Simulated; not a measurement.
# Lattice dynamics of SiO2 (P3_221), part 2 of 2

Wanted: phonon frequencies of SiO2 (P3_221) and what follows from them.

DFT PBE, scalar-relativistic, plane waves, PAW; PAW set soft_1.

So far. Step 3 (Relaxing to small forces for the phonons): The largest force component left is 0.64 meV/Å and the pressure is 0.004 GPa, within the tolerances set. The cell now holds 13.37 Å³/atom. The relaxed cell has a = 5.022, c = 5.510 Å (conventional setting).

## 4. Zone-centre response

The zone centre is the only wavevector solved here; it holds the modes that light can see, as far as symmetry allows. The response to a homogeneous field gives the Born charges and the dielectric tensor.

input.yaml

```yaml
crystal:
  lattice:
    - [5.0215495491, 0.0, 0.0]
    - [-2.5107747746, 4.3487894759, 0.0]
    - [0.0, 0.0, 5.5103302823]
  atoms:
    - { symbol: Si, position: [0.4766166457, 0.0, 0.6666666667] }
    - { symbol: Si, position: [0.0, 0.4766166457, 0.3333333333] }
    - { symbol: Si, position: [0.5233833543, 0.5233833543, 0.0] }
    - { symbol: O, position: [0.4144663934, 0.2556065856, 0.7946851992] }
    - { symbol: O, position: [0.7443934144, 0.1588598078, 0.4613518658] }
    - { symbol: O, position: [0.8411401922, 0.5855336066, 0.1280185325] }
    - { symbol: O, position: [0.2556065856, 0.4144663934, 0.2053148008] }
    - { symbol: O, position: [0.1588598078, 0.7443934144, 0.5386481342] }
    - { symbol: O, position: [0.5855336066, 0.8411401922, 0.8719814675] }
kpoints:
  mp_grid: { grid: [6, 6, 4] }
hamiltonian:
  xc: pbe
  pseudopotentials: { kind: paw, paw: { folder: soft_1 } }
scf:
  occupations: { method: fixed }
output:
  eigenvalues: true
phonons:
  method: dfpt
  dielectric: true
  rigid_motions: translations
```

Launch:

```console
$ dft run input.yaml --threads 8 --pin off --max-ram 15360MiB --backend cpu --events-out ev --progress --plain --runs-dir out
```

Numbers of over 12 decimals in the logs are rounded to 6 here.

Output:

```text
[...]
Crystal: 9 atoms, lattice volume = 120.333 Å³
Basis set: ecut = 420 eV, 2365 PW (Γ), exchange–correlation on 72×72×96 points (8 copies of the dense FFT grid, shifted against one another)
Bands: 33, of which v1, the nominal top of the filled ones, is band 24 counted from 1 (23 counted from 0)
Symmetry: 6 space group operations
k-points: 76 of 144 (irreducible under 1 space group operation, time reversal used)
[...]
SCF iter   1: F=—  HF=-5327.189071 eV  |F-HF|=—  |Δ(HF+E_count)|=         —  Δρ=1.28e-1  dr2=1.79e1  ethr=3.10e-3  ⟨swp⟩=5.0  Hψ=10662  notcnv=0  defer=476
[...]
SCF iter   9: F=-5322.265417 eV  HF=-5322.265417 eV  |F-HF|=1.24e-10  |Δ(HF+E_count)|=   9.95e-9  Δρ=2.98e-7  dr2=9.23e-11  ethr=1.00e-12  ⟨swp⟩=17.3  Hψ=21678  notcnv=0
SCF 1 converged in 9 iterations: F = -5322.265417 eV  dr2 = 9.23e-11
[...]
DFPT response loops at Γ: preconditioner auto → none (the input reference at scf.mixing.eps_inf says where Resta's filter doesn't serve); β = 0.50; Broyden in place of MSR1
SCF converged after 9 iterations
Free energy (F): -5322.265417 eV
[...]
Internal energy: -5322.265417 eV  (E = F + TS)
E sigma→0 (E₀):  -5322.265417 eV
Fermi energy:    1.960281 eV
[...]
--- Band table (eV; the first three rows and the last of 76) ---
  k-point 0: bands = [... 20 lower, 1.0151, 1.4626, 1.6311, 1.6311, 7.6440, 11.0515, 11.0515, 11.3112, ... 5 higher]
  k-point 1: bands = [... 20 lower, 0.9692, 1.5862, 1.6965, 1.8901, 8.2219, 10.7840, 10.9408, 10.9707, ... 5 higher]
  k-point 2: bands = [... 20 lower, 0.8324, 1.8332, 1.8332, 1.8374, 9.5404, 9.5404, 10.7579, 11.5422, ... 5 higher]
  k-point 75: bands = [... 20 lower, 1.1200, 1.1997, 1.3659, 1.7555, 10.3556, 10.9190, 11.3720, 11.5448, ... 5 higher]
--- Phonons (Γ-DFPT): 6 representative perturbations + reference, on 76 of 144 k-points (Σ response iterations 23) ---
  k mesh reduced under 1 symmetry operation, with k and −k counted as one. Each operation leaves every solved perturbation unchanged. A smaller set is not considered because the run solves the response to a homogeneous field
  ASR residual: 1.294e-4 → 0.000e0 eV/Å²; symmetrization residual: 5.790e-5 eV/Å²
  ASR residual per site (eV/Å²): 5.07e-5 4.85e-5 4.85e-5 1.26e-4 1.10e-4 1.29e-4 1.29e-4 1.26e-4 1.10e-4
  Γ frequencies (cm⁻¹): 0.00 0.00 0.00 113.67 113.67 160.95 245.52 245.52 339.06 349.25 372.72 372.72 413.98 413.98 431.20 452.86 661.01 661.01 747.31 759.31 759.31 1029.68 1029.68 1035.32 1047.43 1131.97 1131.97
  ε∞ (high-frequency dielectric tensor):
        2.425403     0.000000    -0.000000
        0.000000     2.425403    -0.000000
        0.000000     0.000000     2.454262
  ε⁰ (static dielectric tensor: ions relaxed, cell fixed):
        4.564893     0.000000    -0.000000
        0.000000     4.564893    -0.000000
       -0.000000    -0.000000     4.794767
  ε⁰ − ε∞ (ionic part):
        2.139489     0.000000    -0.000000
        0.000000     2.139489    -0.000000
       -0.000000    -0.000000     2.340505
  softest optical mode at Γ: 113.67 cm⁻¹; the repairs (sum rule, projections) moved no ω² at Γ by more than (5.44 cm⁻¹)²
  Born effective charges Z* (e; rows j = field, columns β = displacement):
    site 0:
         3.01358   -0.00000    0.00000
        -0.00000    3.71925   -0.27160
        -0.00000    0.23260    3.47547
    site 1:
         3.54283    0.30556    0.23521
         0.30556    3.19000    0.13580
        -0.20144   -0.11630    3.47547
    site 2:
         3.54283   -0.30556   -0.23521
        -0.30556    3.19000    0.13580
         0.20144   -0.11630    3.47547
    site 3:
        -1.32180    0.55742    0.38624
         0.51146   -2.04462   -0.77304
         0.33655   -0.80693   -1.73774
    site 4:
        -1.40107   -0.55724    0.47636
        -0.60319   -1.96534    0.72102
         0.53054    0.69493   -1.73774
    site 5:
        -2.32675    0.06875   -0.86260
         0.02279   -1.03966    0.05203
        -0.86710    0.11200   -1.73774
    site 6:
        -2.32675   -0.06875    0.86260
        -0.02279   -1.03966    0.05203
         0.86710    0.11200   -1.73774
    site 7:
        -1.32180   -0.55742   -0.38624
        -0.51146   -2.04462   -0.77304
        -0.33655   -0.80693   -1.73774
    site 8:
        -1.40107    0.55724   -0.47636
         0.60319   -1.96534    0.72102
        -0.53054    0.69493   -1.73774
  Z* charge neutrality: 2.129e-5 e pre-enforcement
  k-mesh period / interband length: 22.0 Å / 0.96 Å = 22.87 at k = (0.0000, 0.0000, 0.0000), direct gap 6.013 eV — 14 or more, which is no proof of convergence
  optical modes at Γ without the LO–TO term, one row a degenerate level:
      ω (cm⁻¹)  modes    IR ((D/Å)²/amu)
        113.67      2             0.0015
        160.95      1             0.0000
        245.52      2             0.2666
        339.06      1             0.0000
[...]
optical modes at Γ + LO–TO along q̂ = [1.0000, 0.0000, 0.0000]:
      ω (cm⁻¹)  modes    IR ((D/Å)²/amu)
[...]
optical modes at Γ + LO–TO along q̂ = [0.0000, 1.0000, 0.0000]:
      ω (cm⁻¹)  modes    IR ((D/Å)²/amu)
[...]
optical modes at Γ + LO–TO along q̂ = [0.0000, 0.0000, 1.0000]:
      ω (cm⁻¹)  modes    IR ((D/Å)²/amu)
[...]
369.65      1             0.7822
        372.72      2             5.3241
        413.98      2            17.3620
        431.20      1             0.0000
        510.66      1             5.7174
        661.01      2             0.6979
        754.09      1             0.9900
        759.31      2             6.9336
       1029.68      2            88.1457
       1047.43      1             0.0000
       1131.97      2             0.6195
       1201.55      1            55.1513
```

Elapsed: 48 s, on 8 threads of Arm Neoverse V1, shared host; peak memory 1.5 GiB.

This step gave:

```
sum-rule residual before enforcement                    : 1.29e-4 eV/Å²
miss of the charge sum rule                             : 2.13e-5 e
point group                                             : 32
highest optical mode at the zone centre (no LO-TO term) : 1132 cm⁻¹
lowest optical zone-centre mode                         : 113.7 cm⁻¹
mean high-frequency dielectric constant                 : 2.435
largest Born charge (third of the trace)                : 3.403 e
mean static dielectric constant                         : 4.642
top of the zone-centre spectrum with the field          : 1202 cm⁻¹
```

Without the LO-TO term. Patterns of degenerate modes are one choice out of their space. Modes at Γ, with each element's share of the kinetic energy:

```
mode  frequency (cm⁻¹)  symmetry  Si %  O %
   1               0.0  acoustic    47   53
   2               0.0  acoustic    47   53
   3               0.0  acoustic    47   53
   4             113.7         E     5   95
   5             113.7         E     5   95
   6             160.9        A1    15   85
   7             245.5         E     9   91
   8             245.5         E     9   91
   9             339.1        A1    59   41
  10             349.2        A2    11   89
  11             372.7         E    23   77
  12             372.7         E    23   77
  13             414.0         E    22   78
  14             414.0         E    22   78
  15             431.2        A1     5   95
  16             452.9        A2    23   77
  17             661.0         E    74   26
  18             661.0         E    74   26
  19             747.3        A2    95    5
  20             759.3         E    82   18
  21             759.3         E    82   18
  22            1029.7         E    24   76
  23            1029.7         E    24   76
  24            1035.3        A2    24   76
  25            1047.4        A1    22   78
  26            1132.0         E    14   86
  27            1132.0         E    14   86
```

Displacements in mode 4 (113.7 cm⁻¹), the largest set to 1:
```
Si1  0.25 -0.08 -0.03
Si2 -0.21 -0.19  0.09
Si3 -0.07  0.26 -0.06
O4   0.69  0.53 -0.33
O5  -0.12 -0.62 -0.67
O6  -0.72  0.66  1.00
O7  -0.75 -0.20 -0.94
O8   0.49 -0.88  0.81
O9   0.46  0.53  0.12
```

Displacements in mode 22 (1029.7 cm⁻¹), the largest set to 1:
```
Si1 -0.06  0.81 -0.17
Si2  0.06  0.51  0.06
Si3 -0.26  0.55  0.10
O4   0.51 -1.00 -0.91
O5  -0.63 -0.77  0.79
O6   0.14  0.11  0.12
O7   0.19  0.14 -0.14
O8  -0.46 -0.83 -0.78
O9   0.70 -0.91  0.92
```

Optical modes at the zone centre, without and with the macroscopic field of the longitudinal modes; each column is sorted by frequency, so a row need not hold one and the same mode. Modes with and without the field, by row:

```
rank among optical modes  no field (cm⁻¹)  q along (1, 0, 0) (cm⁻¹)  q along (0, 0, 1) (cm⁻¹)
                       1            113.7                     113.7                     113.7
                       2            113.7                     113.7                     113.7
                       3            160.9                     160.9                     160.9
                       4            245.5                     245.5                     245.5
                       5            245.5                     246.4                     245.5
                       6            339.1                     339.1                     339.1
                       7            349.2                     349.2                     369.6
                       8            372.7                     372.7                     372.7
                       9            372.7                     379.6                     372.7
                      10              414                       414                       414
                      11              414                     431.2                       414
                      12            431.2                     452.9                     431.2
                      13            452.9                     472.1                     510.7
                      14              661                       661                       661
                      15              661                     662.4                       661
                      16            747.3                     747.3                     754.1
                      17            759.3                     759.3                     759.3
                      18            759.3                     770.5                     759.3
                      19             1030                      1030                      1030
                      20             1030                      1035                      1030
                      21             1035                      1047                      1047
                      22             1047                      1130                      1132
                      23             1132                      1132                      1132
                      24             1132                      1193                      1202
```

Born charge (rows field, columns displacement) (e), principal values of the symmetric part by kind of site:

```
atom  atoms with these values    low  middle   high   mean
 Si1                        3   3.01    3.47   3.72   3.40
  O4                        6  -2.95   -1.13  -1.02  -1.70
```

In full for Si1:

```
 3.01  0.00  0.00
 0.00  3.72 -0.27
 0.00  0.23  3.48
```

High-frequency dielectric tensor:

```
2.43 0.00 0.00
0.00 2.43 0.00
0.00 0.00 2.45
```

Static dielectric tensor (ions relaxed, fixed cell):

```
4.56 0.00 0.00
0.00 4.56 0.00
0.00 0.00 4.79
```

Transverse modes. Lines of the infrared spectrum (strongest = 100):

```
position (cm⁻¹)  label  relative intensity
            114      E                 0.0
            161     A1                 0.0
            246      E                 0.3
            339     A1                 0.0
            349     A2                 5.5
            373      E                 6.0
            414      E                  20
            431     A1                 0.0
            453     A2                  11
            661      E                 0.8
            747     A2                 2.2
            759      E                 7.9
           1030      E                 100
           1035     A2                  53
           1047     A1                 0.0
           1132      E                 0.7
```

Before it was imposed, the acoustic sum rule was missed by 1.3e-4 eV/Å² and the charge sum rule by 2.1e-5 e. Small misses are needed for a sound result but don't prove that mesh and cutoff are converged. The lowest optical mode is real, 114 cm⁻¹.

## 5. Outcome

| Property | Result |
| --- | --- |
| space group after relaxation (within 0.01 Å) | P3_221 |
| volume per atom | 13.4 Å³ |
| gap on the k-mesh | 5.68 eV |
| highest optical mode at the zone centre (no LO-TO term) | 1132 cm⁻¹ |
| top of the zone-centre spectrum with the field | 1202 cm⁻¹ |
| lowest optical zone-centre mode | 114 cm⁻¹ |
| mean high-frequency dielectric constant | 2.44 |
| mean static dielectric constant | 4.64 |
| largest Born charge (third of the trace) | 3.40 e |
| imaginary modes at Γ (the only wavevector solved) | none |

The structure is stable against zone-centre distortions, since no mode there is imaginary; other wavevectors were not solved, so zone-boundary instabilities are untested. Without the field, the optical modes at Γ span 114 to 1132 cm⁻¹. No dispersion was computed. The highest mode in this list at Γ, 1132.0 cm⁻¹, is mostly motion of O (86 % of the kinetic energy). With the macroscopic field of the longitudinal modes the top of the zone-centre spectrum lies at 1202 cm⁻¹, against 1132 cm⁻¹ without it. Lattice motion raises the mean dielectric constant from 2.435 to 4.642. The strongest infrared line is at 1030 cm⁻¹. These are harmonic frequencies at zero temperature: anharmonic shifts, linewidths and thermal expansion are left out.

[Logs are printed without paths, hosts, clocks, repeated set-up lines and the standing remarks that a program may print on its own settings, such as how far it seeks lower states.]

[Hosts, paths, dates, database ids (printed as entryN), source tags and the programs' standing remarks are cut or masked in the printed files.]
